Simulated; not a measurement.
# Angle-resolved view of four-layer GeS, part 2 of 3

How far below the vacuum do the levels of four-layer GeS lie, and where along the normal do they sit?

DFT, LDA, plane-wave PAW, default files, scalar-relativistic.

So far, upper vacuum level less the lowest empty level (Kohn–Sham affinity) (eV): step 3 (relaxation) 3.91.

### 4. Layer-resolved bands, DOS and potential (continued)

Peaks of A(k,E) at the labelled points: for each region the eleven nearest the zero at most, each over 6 % of that point's highest, and the highest may be left out; weight and spread sum the levels within three half widths or 0.3 eV, so near peaks share levels. Peaks of the spectral function, the first 40 of 74 rows:

```
point  weight on  E (eV)  A (1/eV)  weight near the peak  rms spread of levels (eV)
    X      total   -4.12     3.766                     2                          0
    X      total    -3.5     4.128                     2                          0
    X      total   -2.16     13.21                    12                      0.224
    X      total   -0.92     8.038                     8                      0.207
    X      total    1.54     10.59                    16                      0.344
    X      total    1.94     11.76                    12                      0.233
    X        top   -4.12     0.642                 0.294                          0
    X        top    -3.5     1.285                 0.673                          0
    X        top   -2.66     1.707                 1.906                      0.229
    X        top   -2.12     3.274                 3.031                      0.249
    X        top   -0.68     2.163                  1.99                      0.187
    X        top    1.56     3.055                 4.034                      0.295
    X        top     1.9     3.409                 3.728                      0.246
    X     middle   -4.14     1.782                 1.008                          0
    X     middle    -3.5     1.115                 0.455                          0
    X     middle   -2.18     5.365                 4.712                      0.193
    X     middle      -1     3.226                 3.001                      0.214
    X     middle    1.36     3.604                 3.943                      0.286
    X     middle    2.06     4.094                 3.707                      0.233
    Γ      total   -5.34     5.817                     5                      0.243
    Γ      total   -4.08     8.354                    10                      0.289
    Γ      total    -3.9     8.311                     9                      0.237
    Γ      total   -1.92     6.709                     8                      0.282
    Γ      total   -0.74     6.148                     4                       0.07
    Γ      total    1.02     1.948                     1                          0
    Γ      total    1.96     2.021                     1                          0
    Γ        top   -5.38     1.404                 1.158                      0.226
    Γ        top    -3.9     2.436                 2.328                      0.215
    Γ        top   -2.22     1.919                 2.192                      0.257
    Γ        top   -1.96     1.926                 2.192                      0.257
    Γ        top   -0.66     1.654                 0.992                      0.035
    Γ        top    1.02     0.486                 0.244                          0
    Γ        top    1.96     0.706                 0.378                          0
    Γ     middle   -5.32     2.141                 1.854                      0.255
    Γ     middle   -4.18     3.387                 3.491                      0.251
    Γ     middle   -3.78     2.857                 3.497                      0.248
    Γ     middle   -2.48      2.83                 2.342                      0.215
    Γ     middle   -1.76     2.432                 1.971                      0.212
    Γ     middle    -0.8     2.259                 1.314                      0.027
    Γ     middle    1.02     0.723                 0.382                          0
```

The DOS has structure finer than the step of the table below, so its rows give means over 1 eV, whole bins alone (the curve runs from -26.6 to 2.42 eV). Peaks (eV: height): total -24.7: 288; S 3p -2.9: 7.81, -2.5: 9.29, -2.0: 10.2, -0.7: 9.49; Ge 4p -4.1: 3.31, -3.5: 3.46, 1.5: 7.94, 2.0: 6.48; Ge 4s -14.3: 0.917, -7.9: 4.94, -7.5: 4.69, -0.7: 2.91; S 3s -12.6: 12.5.

The DOS by E, zero at the valence-band maximum; means over each step; values in states/eV/cell:

| E (eV) | total | S 3p | Ge 4p | Ge 4s | S 3s | Ge 3d |
| --- | --- | --- | --- | --- | --- | --- |
| -26 | 0 | 0 | 0 | 0 | 0 | 0 |
| -25 | 70.1 | 0.0237 | 0.00543 | 5.3e-4 | 0.0143 | 70.0 |
| -24 | 9.92 | 0.00335 | 7.4e-4 | 6.2e-5 | 0.00192 | 9.92 |
| -23 | 0 | 0 | 0 | 0 | 0 | 0 |
| -22 | 0 | 0 | 0 | 0 | 0 | 0 |
| -21 | 0 | 0 | 0 | 0 | 0 | 0 |
| -20 | 0 | 0 | 0 | 0 | 0 | 0 |
| -19 | 0 | 0 | 0 | 0 | 0 | 0 |
| -18 | 0 | 0 | 0 | 0 | 0 | 0 |
| -17 | 0 | 0 | 0 | 0 | 0 | 0 |
| -16 | 0 | 0 | 0 | 0 | 0 | 0 |
| -15 | 0.511 | 0.0116 | 0.0558 | 0.149 | 0.294 | 0 |
| -14 | 3.83 | 0.141 | 0.759 | 0.715 | 2.21 | 0.00165 |
| -13 | 8.18 | 0.153 | 1.46 | 0.582 | 5.97 | 0.0110 |
| -12 | 3.48 | 0.0244 | 0.459 | 0.0808 | 2.90 | 0.00638 |
| -11 | 0 | 0 | 0 | 0 | 0 | 0 |
| -10 | 0.0632 | 0.0204 | 0.00280 | 0.0393 | 6.2e-4 | 0 |
| -9 | 3.70 | 1.11 | 0.160 | 2.27 | 0.150 | 9.9e-4 |
| -8 | 6.96 | 1.91 | 0.283 | 4.15 | 0.598 | 0.00145 |
| -7 | 3.87 | 1.06 | 0.121 | 1.97 | 0.713 | 7.6e-4 |
| -6 | 3.09 | 1.34 | 0.785 | 0.582 | 0.365 | 7.4e-4 |
| -5 | 5.41 | 2.94 | 1.96 | 0.357 | 0.121 | 0.00237 |
| -4 | 8.41 | 5.19 | 2.74 | 0.287 | 0.127 | 0.00373 |
| -3 | 10.00 | 6.59 | 2.55 | 0.532 | 0.204 | 0.00552 |
| -2 | 11.5 | 8.34 | 2.03 | 0.884 | 0.121 | 0.00651 |
| -1 | 9.81 | 5.77 | 1.80 | 1.84 | 0.207 | 0.00320 |
| 0 | 1.16 | 0.713 | 0.144 | 0.262 | 0.0185 | 3.7e-4 |
| 1 | 3.47 | 0.280 | 2.62 | 0.119 | 0.300 | 3.3e-4 |

Simulated valence spectra by photon energy, shown to 13 eV, since a deeper line would dwarf them at some energies; the 100 % can be that line's tail at the edge; this run's widths, added to any smearing of the DOS itself: Gaussian 0.3 eV, Lorentzian 0.2 eV plus 0.03 an eV of depth. The intensity by binding energy, zero at the valence-band maximum; values in % of the maximum within 13 eV:

```
binding energy (eV)  21.2 eV  150 eV  1486.7 eV  2984.3 eV  5414.7 eV
                 -1     1.90    3.70       1.97       1.51       1.38
                  0     11.3    14.2       9.09       8.01       8.05
                  1     68.9    72.1       53.2       48.0       48.3
                  2     98.9    99.0       54.7       41.8       36.3
                  3     80.8    78.3       45.6       34.7       29.3
                  4     67.4    61.8       38.7       29.5       24.4
                  5     38.3    36.1       27.1       22.3       20.0
                  6     21.1    27.5       25.4       24.2       24.9
                  7     12.9    30.2       36.3       39.8       45.5
                  8     19.9    45.0       58.0       66.3       78.2
                  9     11.3    25.0       32.9       37.6       44.6
                 10     1.78    9.58       7.99       7.75       8.31
                 11    0.748    11.0       9.14       8.34       8.23
                 12        -    36.1       44.7       44.1       43.8
```

Maxima picked by a test of local sharpness, so broad peaks and shoulders can be missing; peaks within 0.45 eV of a curve's cut are left out. Valence peaks, by row:

```csv
photon energy (eV),binding energy (eV),height (% of the maximum within 13 eV),main shell,its share (%)
21.2,7.956,19.93,S 3p,90.71
21.2,3.456,79.84,S 3p,76.55
21.2,2.106,100,S 3p,85.14
21.2,0.8055,79,S 3p,84.01
150,24.61,4596,Ge 3d,99.99
150,12.61,73.79,S 3s,80.69
150,7.906,45.17,S 3p,41.43
150,3.406,76.1,S 3p,84.91
150,2.056,100,S 3p,88.38
150,0.7555,85.47,S 3p,80.52
1487,24.61,1407,Ge 3d,99.97
1487,12.61,100,S 3s,85.45
1487,7.906,58.34,Ge 4s,68.41
1487,3.456,45.21,S 3p,49.11
1487,2.006,54.76,S 3p,57.38
1487,0.8055,60.08,S 3p,40.95
2984,24.66,582.6,Ge 3d,99.93
2984,12.61,100,S 3s,86.53
2984,7.906,66.57,Ge 4s,77.96
2984,5.856,24.92,Ge 4s,39.74
2984,3.456,34.6,Ge 4p,36.8
2984,2.456,40.9,S 3p,39.16
2984,1.956,41.98,S 3p,40.57
2984,0.8055,54.07,Ge 4s,52.5
5415,24.66,258.3,Ge 3d,99.84
5415,12.61,100,S 3s,86.53
5415,7.956,78.49,Ge 4s,84.22
5415,5.906,25.1,Ge 4s,51.28
5415,3.456,29.06,Ge 4p,36.73
5415,2.506,35.03,Ge 4s,37.98
5415,1.856,37.1,Ge 4s,48.25
5415,0.8055,54.52,Ge 4s,66.05
```

The planar mean, electrostatic potential oscillates, so the rows of the table below give means over windows of 2.55 Å about each position, cut where the curve ends. Its maxima inside the range that stand out by 2 % of the span (Å: eV): 9.5: 1.38, 11.9: 2.87, 14.5: 1.45, 17.0: 2.87, 19.6: 1.45, 22.1: 2.87, 24.5: 1.38. Its minima: 8.2: -10.9, 10.6: -11.0, 13.3: -11.0, 15.6: -10.9, 18.4: -10.9, 20.7: -11.0, 23.4: -11.0, 25.8: -10.9.

From the valence-band maximum. Planar mean, electrostatic potential against z; means over each step:

| z (Å) | planar mean, electrostatic potential (eV) |
| --- | --- |
| 1.27 | 4.83 |
| 3.82 | 4.83 |
| 6.38 | 3.70 |
| 8.92 | -4.99 |
| 11.47 | -3.37 |
| 14.03 | -5.07 |
| 16.57 | -3.32 |
| 19.12 | -5.15 |
| 21.67 | -3.25 |
| 24.22 | -5.24 |
| 26.77 | -1.20 |
| 29.32 | 4.82 |
| 31.87 | 4.83 |

Shapes are the site's partial DOS without matrix elements, which overweights lines from ligand s bands. Intensity against emission energy less the core level's binding energy, zero at the valence-band maximum; read off at these points; 7 of 10 lines; values in % of the unpolarised maximum:

```
emission energy less the core level's binding energy (eV)  Ge K-beta valence  Ge K-beta valence, E along x  Ge K-beta valence, E along y  Ge K-beta valence, E along z  Ge L3-N1  S K-beta  S K-beta, E along x
                                                    -26.0              0.812                         0.762                         0.754                         0.919     0.270     0.149                0.141
                                                    -25.0              0.946                         0.886                         0.874                          1.08     0.311     0.263                0.234
                                                    -24.0               1.06                         0.994                         0.982                          1.21     0.353     0.235                0.212
                                                    -23.0               1.19                          1.11                          1.10                          1.35     0.404     0.182                0.173
                                                    -22.0               1.37                          1.28                          1.28                          1.56     0.474     0.186                0.180
                                                    -21.0               1.63                          1.52                          1.52                          1.86     0.567     0.205                0.199
                                                    -20.0               2.00                          1.86                          1.86                          2.29     0.696     0.232                0.225
                                                    -19.0               2.55                          2.35                          2.36                          2.93     0.885     0.269                0.260
                                                    -18.0               3.41                          3.12                          3.14                          3.96      1.19     0.320                0.306
                                                    -17.0               4.91                          4.45                          4.51                          5.78      1.75     0.393                0.373
                                                    -16.0               7.97                          7.13                          7.27                          9.52      3.10     0.524                0.484
                                                    -15.0               15.0                          13.2                          13.6                          18.1      8.33     0.906                0.784
                                                    -14.0               26.9                          24.1                          24.8                          31.8      17.1      1.94                 1.65
                                                    -13.0               34.7                          31.4                          31.6                          41.3      16.3      2.27                 1.94
                                                    -12.0               26.4                          23.8                          23.4                          32.0      9.49      1.66                 1.42
                                                    -11.0               15.6                          14.5                          13.9                          18.4      8.80      1.92                 1.72
                                                    -10.0               13.1                          12.6                          11.6                          15.1      19.2      4.01                 3.33
                                                     -9.0               16.0                          16.0                          14.0                          18.0      65.2      14.4                 12.2
                                                     -8.0               21.0                          22.1                          20.0                          20.9      99.9      22.3                 20.4
                                                     -7.0               28.7                          31.2                          30.0                          24.8      62.8      17.6                 15.9
                                                     -6.0               49.4                          54.1                          53.2                          40.8      29.3      23.1                 23.7
                                                     -5.0               77.5                          81.5                          81.4                          69.6      18.3      39.7                 40.6
                                                     -4.0               97.1                          98.9                           100                          92.1      15.5      64.5                 68.2
                                                     -3.7               99.4                          99.9                           101                          96.9      16.5      70.9                 75.5
                                                     -3.5              100.0                          99.3                           101                          99.7      17.4      74.7                 79.3
                                                     -3.0               98.3                          94.1                          95.2                           106      20.2      82.4                 85.3
                                                     -2.5               93.3                          85.6                          85.9                           108      25.0      95.5                 94.8
                                                     -2.0               85.6                          75.4                          75.1                           106      30.2      98.7                 98.6
                                                     -1.0               64.9                          52.7                          52.8                          89.3      45.0      71.0                 72.3
                                                      0.0               34.9                          27.6                          27.4                          49.8      16.9      20.4                 21.7
                                                      1.0               16.9                          14.0                          13.9                          22.9      4.55      5.28                 5.44
```

Window up to 2.4 eV. Shell moments, by row:

```csv
element,shell,occupied states an atom,centre of occupied part (eV),rms width of occupied part (eV),centre up to the window's top (eV),rms width up to the window's top (eV)
Ge,4s,1.836,-6.807,3.652,-6.592,3.848
Ge,4p,1.914,-5.188,4.072,-2.671,4.675
Ge,3d,9.999,-24.63,0.4337,-24.62,0.45
S,3s,1.751,-11.66,3.036,-10.83,4.367
S,3p,4.419,-3.482,2.455,-3.258,2.635
```

Shapes are the site's partial DOS without matrix elements, which overweights lines from ligand s bands. Emission peaks, by row:

| line | energy (eV) | height (%) |
| --- | --- | --- |
| Ge K-beta valence | -12.96 | 34.8 |
| Ge K-beta valence | -3.456 | 100 |
| Ge K-beta valence, E along x | -12.96 | 31.41 |
| Ge K-beta valence, E along x | -3.706 | 99.98 |
| Ge K-beta valence, E along y | -13.01 | 31.59 |
| Ge K-beta valence, E along y | -3.706 | 101.5 |
| Ge K-beta valence, E along z | -12.86 | 41.49 |
| Ge K-beta valence, E along z | -2.456 | 108.3 |
| Ge L3-N1 | -13.71 | 17.55 |
| Ge L3-N1 | -8.006 | 100 |
| Ge L3-N1 | -0.8555 | 45.74 |
| S K-beta | -7.906 | 22.44 |
| S K-beta | -2.156 | 100 |
| S K-beta | -0.8555 | 72.29 |
| S K-beta, E along x | -7.956 | 20.47 |
| S K-beta, E along x | -2.106 | 99.2 |
| S K-beta, E along x | -0.9555 | 72.54 |
| S K-beta, E along y | -7.906 | 19.25 |
| S K-beta, E along y | -2.206 | 98.89 |
| S K-beta, E along y | -0.8555 | 73.58 |
| S K-beta, E along z | -7.806 | 27.68 |
| S K-beta, E along z | -2.106 | 102.5 |
| S K-beta, E along z | -0.8555 | 71.27 |
| S L2,3 | -12.61 | 100 |
| S L2,3 | -7.356 | 12.36 |
| S L2,3 | -6.006 | 6.694 |

Recipe: projected DOS times atomic cross section and asymmetry factor (unpolarised light, 54.7° from the beam), occupied states only, Fermi edge at 77 K, a Lorentzian width of 0.2 eV growing by 0.03 eV per eV of binding energy, and a resolution of 0.3 eV. Each atom is damped by exp[−depth/(λ cos θ)], θ = 60° from the normal, λ from the universal curve. Curves are cut 10 eV under the photon energy, above any shell that the free atom's threshold puts out of reach, or at the lower edge of the window: 11.2 eV at 21.2 eV, 26.6 eV at 150 eV, 26.6 eV at 1486.7 eV, 26.6 eV at 2984.3 eV and 26.6 eV at 5414.7 eV. Matrix elements of the solid and inelastic losses aren't modelled, nor non-dipole terms, which matter above 3 keV.

How the area divides among the shells (%):

| shell | 21.2 eV | 150 eV | 1486.7 eV | 2984.3 eV | 5414.7 eV |
| --- | --- | --- | --- | --- | --- |
| Ge 4s | 0.1 | 0.8 | 5.8 | 14.2 | 27.2 |
| Ge 4p | 19.6 | 0.4 | 2.9 | 4.9 | 6.2 |
| Ge 3d | 0.0 | 92.4 | 79.3 | 62.0 | 41.3 |
| S 3s | 0.0 | 1.8 | 7.2 | 13.9 | 20.9 |
| S 3p | 80.3 | 4.7 | 4.8 | 4.9 | 4.3 |

Cross sections used, in Mb an electron:

| shell | 21.2 eV | 150 eV | 1486.7 eV | 2984.3 eV | 5414.7 eV |
| --- | --- | --- | --- | --- | --- |
| Ge 4s | 0.0022 | 0.028 | 7.4e-4 | 1.9e-4 | 5.4e-5 |
| Ge 4p | 0.73 | 0.012 | 3.6e-4 | 6.3e-5 | 1.2e-5 |
| Ge 3d | - | 0.63 | 0.0019 | 1.6e-4 | 1.5e-5 |
| S 3s | - | 0.067 | 9.8e-4 | 2.0e-4 | 4.3e-5 |
| S 3p | 1.1 | 0.071 | 2.5e-4 | 2.7e-5 | 3.5e-6 |

Regions along c: top from 22.1 to 29.8 Å, middle from 13.3 to 20.7 Å.

States with weight above 0.08 nearest the zero at X of the zone, within the window kept, -7.5 to 2.7 eV (levels that the program groups as degenerate share a row):

```
E (eV)  weight, total  weight, top  weight, middle
 -1.05           2.00         0.23            1.14
 -0.91           2.00         0.50            0.62
 -0.69           2.00         0.68            0.60
 -0.50           2.00         0.58            0.64
  1.11           2.00         0.31            0.96
  1.33           2.00         0.24            1.11
  1.51           2.00         0.68            0.50
  1.59           2.00         0.66            0.45
  1.89           2.00         0.74            0.45
  1.92           2.00         0.66            0.47
```

States with weight above 0.08 nearest the zero at S of the zone, within the window kept, -7.5 to 2.7 eV (levels that the program groups as degenerate share a row):

| E (eV) | weight, total | weight, top | weight, middle |
| --- | --- | --- | --- |
| -5.97 | 2.00 | 0.50 | 0.80 |
| -5.96 | 2.00 | 0.54 | 0.73 |
| -4.32 | 2.00 | 0.35 | 0.92 |
| -4.31 | 2.00 | 0.27 | 1.00 |
| -3.97 | 2.00 | 0.65 | 0.53 |
| -3.92 | 2.00 | 0.74 | 0.40 |
| -2.27 | 2.00 | 0.64 | 0.50 |
| -2.23 | 2.00 | 0.57 | 0.60 |
| -1.93 | 2.00 | 0.36 | 0.90 |
| -1.92 | 2.00 | 0.43 | 0.82 |

The largest force component on a free atom is 0.090 eV/Å. The relaxation held a dispersion term that this run leaves out, so the two needn't agree; the term doesn't enter the levels.

Measured cost of this study's runs, whether or not they are used above (GeS, cutoff 420 eV), on shared hosts:

| run | level | atoms | k-mesh | dense mesh | hardware | wall time |
| --- | --- | --- | --- | --- | --- | --- |
| SCF and DOS | LDA | 4 | 8×8×8 | 12×12×10 | 8 threads of Arm Neoverse V2 | 5.1 s |
| relaxation of atoms | LDA+D3(BJ) | 16 | 6×6×1 | – | 8 threads of Arm Neoverse V2 | 35 s |
| SCF, states at listed k-points and DOS | LDA | 16 | 8×8×1 | – | 4 threads of Intel Xeon at 2.70GHz | 63 s |
| SCF and states at listed k-points | LDA | 16 | 8×8×1 | – | 4 threads of Intel Xeon at 2.70GHz | 2.3 min |

[end of part 2 of 3]

[Logs are printed without paths, hosts, clocks, repeated set-up lines and the standing remarks that a program may print on its own settings, such as how far it seeks lower states.]

[Hosts, paths, dates, database ids (printed as entryN), source tags and the programs' standing remarks are cut or masked in the printed files.]

[Maps of the electrostatic potential energy from the program leave out the sawtooth potential of an applied field or a dipole correction, so their vacuum need not be flat; work functions include it.]
